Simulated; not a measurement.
# Polarisability and absorbance of two-dimensional SnS (model structure)

Wanted: the polarisability per area and the absorbance of a SnS (model structure) sheet. The cell was made here by substitution or stacking, whether or not such a phase is known.

Calculated with an electronic-structure code; DFT, PBE, plane-wave PAW, default files, scalar-relativistic, independent-particle optical response without local fields.

### 1. Starting point

The cell holds 4 atoms: 2 Sn and 2 S. Its edges and angles: a = 4.626 Å, b = 3.923 Å, c = 29.570 Å, α = 90.0°, β = 90.0°, γ = 90.0°. All Ge replaced by Sn in a single layer of GeS. Vacuum lies along c. The height across the vacuum is the one that the program set for its solve, not the one typed.

### 2. Relaxation

The structure was built or cut out here, so it is relaxed before any spectrum is computed.

This step: DFT, PBE, plane-wave PAW, default files, scalar-relativistic, relaxation.

Contents of input.yaml:

```yaml
crystal:
  lattice:
    - [4.625724, 0.0, 0.0]
    - [0.0, 3.923096, 0.0]
    - [0.0, 0.0, 18.6810398]
  atoms:
    - { symbol: Sn, position: [0.0, 0.0, 0.57721194] }
    - { symbol: Sn, position: [0.5, 0.5, 0.42278806] }
    - { symbol: S, position: [0.13, 0.0, 0.43993285] }
    - { symbol: S, position: [0.63, 0.5, 0.56006715] }
  periodic: [true, true, false]
kpoints:
  mp_grid: { grid: [6, 7, 1] }
scf:
  occupations: { method: fermi_dirac, width: 0.05 }
hamiltonian:
  xc: pbe
  pseudopotentials: { kind: paw }
output:
  forces: true
  stress: true
relax:
  f_tol: 0.02
  max_steps: 50
  cell: {}
```

Started as:

```sh
dft run input.yaml --threads 4 --pin off --max-ram 8192MiB --backend cpu --events-out ev --progress --plain --runs-dir out
```

Numbers of over 12 decimals in the logs are rounded to 6 here.

Log:

```text
Warning: crystal.periodic: the lattice vector that does not repeat stood 0.000° off the slab's normal, 18.681 Å along it as the deck builds it. The run solves the slab on a vector along the normal, 29.570 Å long, with every atom where it was (on the deck's vector they left 15.80 Å outside them, and the widest stretch free of ions among them is 2.24 Å). A fractional position that the run reports is one of the run's ce [...]
crystal.periodic: the lattice vector that does not repeat stood 0.000° off the slab's normal, 18.681 Å along it as the deck builds it. The run solves the slab on a vector along the normal, 29.570 Å long, with every atom where it was (on the deck's vector they left 15.80 Å outside them, and the widest stretch free of ions among them is 2.24 Å). A fractional position that the run reports is one of the run's cell, which [...]
Engine: dft, x86_64-unknown-linux-gnu
Pseudopotentials: kind: paw
Pseudopotential: Sn, paw, valence charge 14, recommended cutoff 420 eV (normal), Sn.paw
Pseudopotential: S, paw, valence charge 6, recommended cutoff 420 eV (normal), S.paw
Functional definition: PBE
  parameter kappa = 0.804
  parameter beta = 0.066725
  exchange = pbe_x(kappa = kappa, mu = beta*pi^2/3)
  correlation = pbe_c(beta = beta)
Crystal: 4 atoms, lattice volume = 536.604 Å³
Basis set: ecut = 420 eV, 10493 PW (Γ), exchange–correlation on 64×54×400 points (8 copies of the dense FFT grid, shifted against one another)
Bands: 24, of which v1, the nominal top of the filled ones, is band 20 counted from 1 (19 counted from 0)
Symmetry: 4 space group operations
Space group: Pmn21 (ITA 31), of the structure as read, at distance tolerance 8.1e-5 Å
k-points: 16 of 42 (time reversal used)
Non-local potential: Sn, projectors of the file, l = 0: 2, l = 1: 2, l = 2: 2, l = 3: 2
Non-local potential: S, projectors of the file, l = 0: 2, l = 1: 2, l = 2: 2
PAW form: soft (Blöchl's): semilocal exchange-correlation on the pseudo side does not see the compensation charge
PAW one-centre angular grid: Sn, 590 points (default); XC on 64 Gauss nodes
PAW one-centre angular grid: S, 110 points (default); XC on 64 Gauss nodes
Initial density: superposition of atomic densities (neutral atoms: chi_scale 0, normalization atom), corrected by the library's trained network
Initial wavefunctions: pseudopotential atomic-orbital guess
Functional: x = pbe(κ = 0.804, μ = 0.219515), c = pbe(β = 0.066725)
SCF iter   1: F=—  HF=-13854.155534 eV  |F-HF|=—  |Δ(HF+E_count)|=         —  Δρ=1.08e-3  dr2=1.74e-2  ethr=1.77e-3  ⟨swp⟩=11.2  Hψ=2656  notcnv=0
preconditioner: auto → Resta (q_TF=auto, 1.770 Å⁻¹)  ε∞=1.8  [insulator: Δε(μ)=1.700 eV  Ē_g=8.047 eV  σ=0.050 eV  W_gap=1.00  n_scr=52 (ndim 8)  ℏωp=7.2 eV  f_vac=0.759  D(μ)=0.00/eV (n_scr^D=0)  ε∞_Penn≈1.8  vacuum switching on, ρ_ref=4.7e-3 e/Å³]
SCF iter   2: F=—  HF=-13854.152041 eV  |F-HF|=—  |Δ(HF+E_count)|=   3.49e-3  Δρ=5.82e-4  dr2=3.02e-3  ethr=4.35e-5  ⟨swp⟩=3.1  Hψ=999  notcnv=0
SCF iter   3: F=—  HF=-13854.151585 eV  |F-HF|=—  |Δ(HF+E_count)|=   4.56e-4  Δρ=2.40e-4  dr2=2.81e-4  ethr=7.56e-6  ⟨swp⟩=3.9  Hψ=873  notcnv=0
SCF iter   4: F=—  HF=-13854.151863 eV  |F-HF|=—  |Δ(HF+E_count)|=   2.77e-4  Δρ=5.97e-5  dr2=2.47e-5  ethr=7.02e-7  ⟨swp⟩=3.1  Hψ=817  notcnv=0
SCF iter   5: F=—  HF=-13854.151836 eV  |F-HF|=—  |Δ(HF+E_count)|=   2.72e-5  Δρ=1.67e-5  dr2=2.12e-6  ethr=6.19e-8  ⟨swp⟩=2.6  Hψ=751  notcnv=0
SCF iter   6: F=—  HF=-13854.151837 eV  |F-HF|=—  |Δ(HF+E_count)|=   1.71e-6  Δρ=6.00e-6  dr2=2.38e-7  ethr=5.29e-9  ⟨swp⟩=3.1  Hψ=811  notcnv=0
SCF iter   7: F=-13854.151837 eV  HF=-13854.151837 eV  |F-HF|=4.51e-8  |Δ(HF+E_count)|=   1.20e-7  Δρ=1.79e-6  dr2=1.53e-8  ethr=2.50e-10  ⟨swp⟩=6.9  Hψ=1793  notcnv=0
SCF 1 converged in 7 iterations: F = -13854.151837 eV  dr2 = 1.53e-8
  greatest PAW one-centre occupation: 0.992 electrons in one spin orbital (limit 2), on the Sn atom at site 1 (counted from 0), in its partial waves of l = 2
relax step   1: F+E_penalty+E_count = -13854.15183739 eV  Δ(F+E_penalty+E_count) = +0.000e0 eV  max|allowed force component| = 3.032e-1 eV/Å  Δτ_max = 0.0000 Å  P = +0.831 N/m  Ω = 536.604 Å³  fix = [c, alpha, beta]  reactions: c +0.000 N/m  (7 SCF iters, dr2 threshold 1.00e-7 eV, accepted)
Crystal: 4 atoms, lattice volume = 536.724 Å³
Basis set: ecut = 420 eV, 10497 PW (Γ), exchange–correlation on 64×54×400 points (8 copies of the dense FFT grid, shifted against one another)
Initial density: handed on by an earlier stage of this run
Initial wavefunctions: those handed on with the density
iter 1 solved again at ethr=5.13e-5 eV; its pass at ethr=3.10e-3 eV (dr2=2.05e-2 eV) is discarded
SCF iter   1: F=—  HF=-13854.176894 eV  |F-HF|=—  |Δ(HF+E_count)|=         —  Δρ=1.50e-3  dr2=2.15e-2  ethr=5.13e-5  ⟨swp⟩=2.1  Hψ=2767  notcnv=0
preconditioner: auto → Resta (q_TF=auto, 1.770 Å⁻¹)  ε∞=1.8  [insulator: Δε(μ)=1.576 eV  Ē_g=7.961 eV  σ=0.050 eV  W_gap=1.00  n_scr=52 (ndim 8)  ℏωp=7.2 eV  f_vac=0.758  D(μ)=0.00/eV (n_scr^D=0)  ε∞_Penn≈1.8  vacuum switching on, ρ_ref=4.6e-3 e/Å³]
SCF iter   2: F=—  HF=-13854.171673 eV  |F-HF|=—  |Δ(HF+E_count)|=   5.22e-3  Δρ=7.97e-4  dr2=3.14e-3  ethr=5.13e-5  ⟨swp⟩=2.6  Hψ=650  notcnv=0
SCF iter   3: F=—  HF=-13854.171361 eV  |F-HF|=—  |Δ(HF+E_count)|=   3.13e-4  Δρ=3.36e-4  dr2=5.06e-4  ethr=7.84e-6  ⟨swp⟩=2.9  Hψ=688  notcnv=0
SCF iter   4: F=—  HF=-13854.171339 eV  |F-HF|=—  |Δ(HF+E_count)|=   2.16e-5  Δρ=6.79e-5  dr2=2.28e-5  ethr=1.27e-6  ⟨swp⟩=2.9  Hψ=735  notcnv=0
SCF iter   5: F=—  HF=-13854.171325 eV  |F-HF|=—  |Δ(HF+E_count)|=   1.38e-5  Δρ=1.46e-5  dr2=9.17e-7  ethr=5.70e-8  ⟨swp⟩=3.2  Hψ=851  notcnv=0
SCF iter   6: F=-13854.171326 eV  HF=-13854.171326 eV  |F-HF|=4.05e-8  |Δ(HF+E_count)|=   7.37e-7  Δρ=4.26e-6  dr2=1.47e-7  ethr=1.00e-9  ⟨swp⟩=7.0  Hψ=1821  notcnv=0
SCF 2 converged in 6 iterations: F = -13854.171326 eV  dr2 = 1.47e-7
relax step   2: F+E_penalty+E_count = -13854.17132597 eV  Δ(F+E_penalty+E_count) = -1.949e-2 eV  max|allowed force component| = 1.500e-1 eV/Å  Δτ_max = 0.0485 Å  P = -0.230 N/m  Ω = 536.724 Å³  energy of the carried Pulay correction = -4.217e-6 eV  fix = [c, alpha, beta]  reactions: c +0.000 N/m  (6 SCF iters, dr2 threshold 4.00e-7 eV, accepted)
Crystal: 4 atoms, lattice volume = 536.146 Å³
Basis set: ecut = 420 eV, 10509 PW (Γ), exchange–correlation on 64×54×400 points (8 copies of the dense FFT grid, shifted against one another)
iter 1 solved again at ethr=4.18e-6 eV; its pass at ethr=3.10e-3 eV (dr2=1.67e-3 eV) is discarded
[...]
SCF iter   3: F=—  HF=-13854.178157 eV  |F-HF|=—  |Δ(HF+E_count)|=   4.49e-5  Δρ=1.15e-4  dr2=5.94e-5  ethr=7.14e-7  ⟨swp⟩=3.2  Hψ=757  notcnv=0
SCF iter   4: F=—  HF=-13854.178157 eV  |F-HF|=—  |Δ(HF+E_count)|=   1.03e-7  Δρ=1.58e-5  dr2=1.46e-6  ethr=1.48e-7  ⟨swp⟩=2.8  Hψ=592  notcnv=0
SCF iter   5: F=-13854.178158 eV  HF=-13854.178158 eV  |F-HF|=3.22e-9  |Δ(HF+E_count)|=   4.96e-7  Δρ=4.50e-6  dr2=9.64e-8  ethr=1.00e-9  ⟨swp⟩=7.1  Hψ=1956  notcnv=0
SCF 3 converged in 5 iterations: F = -13854.178158 eV  dr2 = 9.64e-8
  greatest PAW one-centre occupation: 0.992 electrons in one spin orbital (limit 2), on the Sn atom at site 0 (counted from 0), in its partial waves of l = 2
relax step   3: F+E_penalty+E_count = -13854.17815760 eV  Δ(F+E_penalty+E_count) = -6.832e-3 eV  max|allowed force component| = 2.898e-2 eV/Å  Δτ_max = 0.0233 Å  P = -0.019 N/m  Ω = 536.146 Å³  energy of the carried Pulay correction = +1.610e-5 eV  fix = [c, alpha, beta]  reactions: c +0.000 N/m  (5 SCF iters, dr2 threshold 4.00e-7 eV, accepted)
[...]
relax step   4: F+E_penalty+E_count = -13854.18310028 eV  Δ(F+E_penalty+E_count) = -4.943e-3 eV  max|allowed force component| = 4.952e-2 eV/Å  Δτ_max = 0.0212 Å  P = +0.046 N/m  Ω = 534.857 Å³  energy of the carried Pulay correction = +6.151e-5 eV  fix = [c, alpha, beta]  reactions: c +0.000 N/m  (6 SCF iters, dr2 threshold 1.28e-7 eV, accepted)
[...]
relax step   5: F+E_penalty+E_count = -13854.19053904 eV  Δ(F+E_penalty+E_count) = -7.439e-3 eV  max|allowed force component| = 5.812e-2 eV/Å  Δτ_max = 0.0263 Å  P = +0.133 N/m  Ω = 527.420 Å³  energy of the carried Pulay correction = +3.255e-4 eV  fix = [c, alpha, beta]  reactions: c +0.000 N/m  (6 SCF iters, dr2 threshold 1.53e-7 eV, accepted)
[...]
relax step   6: F+E_penalty+E_count = -13854.19619908 eV  Δ(F+E_penalty+E_count) = -5.660e-3 eV  max|allowed force component| = 4.799e-2 eV/Å  Δτ_max = 0.0528 Å  P = +0.431 N/m  Ω = 513.787 Å³  energy of the carried Pulay correction = +8.193e-4 eV  fix = [c, alpha, beta]  reactions: c +0.000 N/m  (6 SCF iters, dr2 threshold 2.11e-7 eV, accepted)
[...]
relax step   7: F+E_penalty+E_count = -13854.19532125 eV  Δ(F+E_penalty+E_count) = +8.778e-4 eV  max|allowed force component| = 6.686e-2 eV/Å  Δτ_max = 0.0173 Å  P = -0.359 N/m  Ω = 524.719 Å³  energy of the carried Pulay correction = +4.224e-4 eV  fix = [c, alpha, beta]  (6 SCF iters, dr2 threshold 2.81e-7 eV, rejected (line search))
[...]
relax step   8: F+E_penalty+E_count = -13854.19857952 eV  Δ(F+E_penalty+E_count) = -2.380e-3 eV  max|allowed force component| = 3.537e-3 eV/Å  Δτ_max = 0.0066 Å  P = +0.030 N/m  Ω = 519.052 Å³  energy of the carried Pulay correction = +6.271e-4 eV  fix = [c, alpha, beta]  reactions: c +0.000 N/m  (9 SCF iters, accepted)
Basis set: ecut = 420 eV, 10129 PW (Γ), exchange–correlation on 60×60×400 points (8 copies of the dense FFT grid, shifted against one another)
Initial wavefunctions: pseudopotential atomic-orbital guess (no wavefunctions were taken with the density)
iter 1 solved again at ethr=7.99e-7 eV; its pass at ethr=3.10e-3 eV (dr2=3.20e-4 eV) is discarded
SCF iter   1: F=—  HF=-13854.198238 eV  |F-HF|=—  |Δ(HF+E_count)|=         —  Δρ=2.32e-5  dr2=3.63e-7  ethr=7.99e-7  ⟨swp⟩=5.2  Hψ=3903  notcnv=0
eigensolver tolerance schedule: the retry pair's looser diagonalisation over-reported the residual by 880.25 of it (diagonalisation noise at 0.29 of the residual, at the tolerance the schedule requests for it); recorded, not acted on — ethr = c·dr2/N_el stays at c = 1.0e-1
preconditioner: auto → Resta (q_TF=auto, 1.780 Å⁻¹)  ε∞=1.4  [insulator: Δε(μ)=1.630 eV  Ē_g=16.001 eV  σ=0.050 eV  W_gap=1.00  n_scr=52 (ndim 8)  ℏωp=10.3 eV  f_vac=0.760  D(μ)=0.00/eV (n_scr^D=0)  ε∞_Penn≈1.4  vacuum switching on, ρ_ref=1.9e-2 e/Å³]
SCF iter   2: F=—  HF=-13854.198334 eV  |F-HF|=—  |Δ(HF+E_count)|=   9.60e-5  Δρ=1.20e-5  dr2=9.67e-8  ethr=9.07e-10  ⟨swp⟩=3.9  Hψ=1123  notcnv=0
SCF iter   3: F=—  HF=-13854.198336 eV  |F-HF|=—  |Δ(HF+E_count)|=   1.92e-6  Δρ=2.29e-6  dr2=4.45e-8  ethr=2.42e-10  ⟨swp⟩=2.9  Hψ=768  notcnv=0
SCF iter   4: F=—  HF=-13854.198336 eV  |F-HF|=—  |Δ(HF+E_count)|=   6.62e-9  Δρ=8.29e-7  dr2=1.73e-9  ethr=1.11e-10  ⟨swp⟩=3.6  Hψ=844  notcnv=0
SCF iter   5: F=—  HF=-13854.198336 eV  |F-HF|=—  |Δ(HF+E_count)|=   1.87e-9  Δρ=4.19e-7  dr2=5.72e-10  ethr=4.32e-12  ⟨swp⟩=2.7  Hψ=827  notcnv=0
SCF iter   6: F=—  HF=-13854.198336 eV  |F-HF|=—  |Δ(HF+E_count)|=  9.68e-10  Δρ=8.80e-8  dr2=4.45e-11  ethr=1.43e-12  ⟨swp⟩=2.5  Hψ=747  notcnv=0
SCF iter   7: F=-13854.198336 eV  HF=-13854.198336 eV  |F-HF|=7.64e-11  |Δ(HF+E_count)|=  7.28e-11  Δρ=2.87e-8  dr2=3.57e-12  ethr=1.00e-12  ⟨swp⟩=9.4  Hψ=2475  notcnv=0
SCF 9 converged in 7 iterations: F = -13854.198336 eV  dr2 = 3.57e-12
relax step   9: F+E_penalty+E_count = -13854.19833613 eV  Δ(F+E_penalty+E_count) = +2.434e-4 eV  max|allowed force component| = 3.618e-3 eV/Å  Δτ_max = 0.0000 Å  P = +0.027 N/m  Ω = 519.052 Å³  fix = [c, alpha, beta]  reactions: c +0.000 N/m  stress off target by 2.71e-2 N/m on what of the cell is left free  SCF on the basis re-selected at this cell (its energy is not comparable with the rows above)  (7 SCF iters)
basis re-selected at this cell: Δ(F+E_penalty+E_count) = +2.434e-4 eV, ΔP = -0.004 N/m vs the last step (what re-selecting the basis moved, of the pressure what is left beyond the Pulay correction that the steps carried, after the strain that the cell walked since its last selection, with what the two solves' SCF thresholds leave and, on support functions, any second-order correction that the steps lacked; it is no measure of the basis error at this ecutwfc). The dense FFT grid was sized anew with the basis: this SCF ran on 30×30×200 points, the steps before it on 32×27×200, so part of this shift can come from that change (see relax.cell in the input reference). [rest of the remark cut]
SCF converged after 7 iterations
Free energy (F): -13854.198336 eV
Harris-Foulkes:  -13854.198336 eV  (|F-HF|=7.64e-11)
Internal energy: -13854.198336 eV  (E = F + TS)
E sigma→0 (E₀):  -13854.198336 eV
Entropy (-TS):   -0.000000 eV (-0.000 meV/atom)
Fermi energy:    -3.938694 eV
--- Per-component energies (eV) ---
  E_band       = -703.286571
  E_kinetic    = 582.064084
  E_local      = -49622.229040  (includes V_loc(G=0)·N_el)
  E_nonlocal   = -8.481004
  E_hartree    = 24710.994332
  E_xc         = -959.510425
  E_vxc        = -366.200396  (∫ρ·V_xc dr)
  E_paw        = -9467.099426  (= ΣΔE_a)
  E_vpaw       = -710.428853  (= ΣTr[D̂ρ^β])
  E_aug_tail   = 0.000002  (compensation charges beyond the density's cutoff)
  E_ewald      = 20910.063140
  E_smearing   = -0.000000  (= −TS)
  E_closure    = 0.000000  (closes the sum)
  Σ components = -13854.198336   (vs F -13854.198336, Δ=0.00e0)
--- Forces (eV/Å), atoms counted from 1 ---
  atom   1  Sn     0.00041295     0.00000000     0.00361794
  atom   2  Sn     0.00041295     0.00000000    -0.00361794
  atom   3  S     -0.00041212     0.00000000    -0.00160108
  atom   4  S     -0.00041212     0.00000000     0.00160108
  max |Σ_I F_I| component: 1.66e-6 eV/Å
--- 2D stress c σ (N/m, compression-positive) ---
        0.026522       0.000000       0.000000
        0.000000       0.027108       0.000000
        0.000000       0.000000       0.000000
  P = ½ c Tr σ = 0.0268 N/m
--- Relaxed structure (8 steps of the walk, 7 accepted, 1 SCFs on fresh bases) ---
  F+E_penalty+E_count = -13854.19833613 eV   max|allowed force component| = 3.618e-3 eV/Å   (the final SCF, on the basis selected at the relaxed cell)
  cell:  # Å, volume = 519.0524 Å³
    - [4.304694, 0.0, 0.0]
    - [0.0, 4.077777, 0.0]
    - [0.0, 0.0, 29.569597]
  atoms:
    - { symbol: Sn, position: [0.025122, 0, 0.364123] }
    - { symbol: Sn, position: [0.525122, 0.500000, 0.267642] }
    - { symbol: S, position: [0.104878, 0, 0.277252] }
    - { symbol: S, position: [0.604878, 0.500000, 0.354513] }
```

The job ended after 39 s (4 threads of Intel Xeon Platinum 8375C at 2.90GHz (Ice Lake), shared host; peak memory 0.84 GiB; 2.4 min of CPU time).

With the open boundary the program solves in a cell lengthened to 29.6 Å along the normal; volumes below are of that cell.

Relaxation path:

| step | energy less that of the first step (eV) | largest force component (eV/Å) | volume (Å³) |
| --- | --- | --- | --- |
| 1 | 0.0000 | 0.3032 | 536.60 |
| 2 | -0.0195 | 0.1500 | 536.72 |
| 3 | -0.0263 | 0.0290 | 536.15 |
| 4 | -0.0313 | 0.0495 | 534.86 |
| 5 | -0.0387 | 0.0581 | 527.42 |
| 6 | -0.0444 | 0.0480 | 513.79 |
| 7 | -0.0435 | 0.0669 | 524.72 |
| 8 | -0.0467 | 0.0035 | 519.05 |
| 9* | -0.0465 | 0.0036 | 519.05 |

Relaxation steps marked * repeat the geometry before them on a plane-wave basis chosen anew for their cell, so energy and pressure can jump there. Relaxation step 7 was tried and not accepted.

The run keeps the 4 symmetry operations that it works with, so distortions that break them were not tested.

| cell as run | before | after | change |
| --- | --- | --- | --- |
| a (Å) | 4.626 | 4.305 | -6.9 % |
| b (Å) | 3.923 | 4.078 | +3.9 % |

The atoms that moved most (Å, along periodic axes as changes of fractional coordinates times the final cell, across vacuum about the mean position):

| atom | dx | dy | dz | length |
| --- | --- | --- | --- | --- |
| S3 | -0.108 | 0.000 | -0.020 | 0.110 |
| S4 | -0.108 | 0.000 | 0.020 | 0.110 |
| Sn1 | 0.108 | 0.000 | -0.016 | 0.109 |
| Sn2 | 0.108 | 0.000 | 0.016 | 0.109 |

The relaxed structure:

```xyz
4
Lattice="4.3047 0.0000 0.0000 0.0000 4.0778 0.0000 0.0000 0.0000 29.5696" Properties=species:S:1:pos:R:3
Sn    0.1081    0.0000   10.7670
Sn    2.2605    2.0389    7.9141
S     0.4515    0.0000    8.1982
S     2.6038    2.0389   10.4828
```

The relaxation ends with a largest force component of 0.0036 eV/Å.

[end of part 1 of 2]

[Logs are printed without paths, hosts, clocks, repeated set-up lines and the standing remarks that a program may print on its own settings, such as how far it seeks lower states.]

[Hosts, paths, dates, database ids (printed as entryN), source tags and the programs' standing remarks are cut or masked in the printed files.]
